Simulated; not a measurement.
# CdF2: lattice thermal conductivity against temperature, fitted and tested on a withheld row

System: CdF2, 1 Cd and 2 F in the cell, space group Fm-3m. Cell as run: a = 3.746, b = 3.746, c = 3.746 Å, angles 60.0, 60.0, 60.0°, 3 atoms. From the study “Heat carried by phonons in CdF2 (Fm-3m)”.

Method: DFT LDA, scalar-relativistic, plane waves, PAW. Settings shared by all rows: cutoff 420 eV, 8×8×8 k-mesh, fixed occupations, third order supercell 4×4×4, pair cutoff 4.738 Å, distances inside cutoff 5, atoms in the supercell 192, q-mesh of the transport sums 21×21×21, isotopes natural, dipole term asked on, 8×8×8 q-mesh. The program's warnings: phonon interpolation lacks quadrupole term, rigid motions undeclared and third order batch solves more supercells. A measured thermal conductivity near room temperature is 4.3 W/m/K (arXiv:1611.05481); the calculated 5.21 W/m/K differs by +21 %. The relaxed cell is 5 % smaller in volume than the database cell, which stiffens most phonons and usually raises κ; no run here tested that. Four-phonon, defect and boundary scattering, which are left out, would lower the calculated value; thermal expansion is left out too. The conductivities include the coherence part between close branches; the shares for grains, isotopes, branches and paths are of the relaxation-time populations alone.

The table, with one value held back:

```
temperature (K)  lattice thermal conductivity (W/m/K)
            100                                 17.29
            150                                 10.43
            200                                  7.69
            300                                  5.21
            400                                  4.01
            500                                  3.31
            600                                     ?
            800                                  2.24
```

What lattice thermal conductivity should the row at temperature = 600 K hold? Fit a suitable law to the other rows.

**Law.** When phonons scatter mainly on other phonons, their number grows with T and κ falls roughly as 1/T at high temperature, a straight line of ln κ against ln T. Only rows from 300 K up are used. In symbols, ln κ = c0 + c1 ln T, with lattice thermal conductivity in W/m/K.

**Fit.** Least squares on 4 rows: the means are 6.14863 for ln T and 1.2607 for ln κ; the sums about the means are Sxx = 0.514179 and Sxy = -0.441214. So c1 = Sxy/Sxx = -0.85809 and c0 = 1.2607 − c1 × 6.14863 = 6.5368.

```
temperature (K)    ln T    ln κ  computed    fit  computed − fit
            300  5.7038  1.6506      5.21  5.168           0.042
            400  5.9915  1.3888      4.01  4.037          -0.027
            500  6.2146  1.1969      3.31  3.334          -0.024
            800  6.6846  0.8065      2.24  2.227           0.013
```

The exponent is c1 = -0.858, against −1 for the simple law.

**Prediction.** At temperature = 600 K, ln T = 6.3969, the fit gives ln κ = 1.0477, so the law predicts 2.851 W/m/K. The computed value is 2.83 W/m/K, 0.021 below the prediction (0.7 % of it). The row lies between fitted rows, so this is an interpolation.

The run (finite-displacement phonons and thermal conductivity, LDA, CdF2, 3 atoms in the unit cell, k-mesh 8×8×8, cutoff 420 eV, q-mesh 8×8×8, third-order supercell 4×4×4, dense mesh 21×21×21) took 13 min on 1 × NVIDIA GB200 with 18 threads of Arm Neoverse V2, shared host.

[Logs are printed without paths, hosts, clocks, repeated set-up lines and the standing remarks that a program may print on its own settings, such as how far it seeks lower states.]

[Hosts, paths, dates, database ids (printed as entryN), source tags and the programs' standing remarks are cut or masked in the printed files.]

[A step with changed settings may run another functional than the one named; its input shows which.]
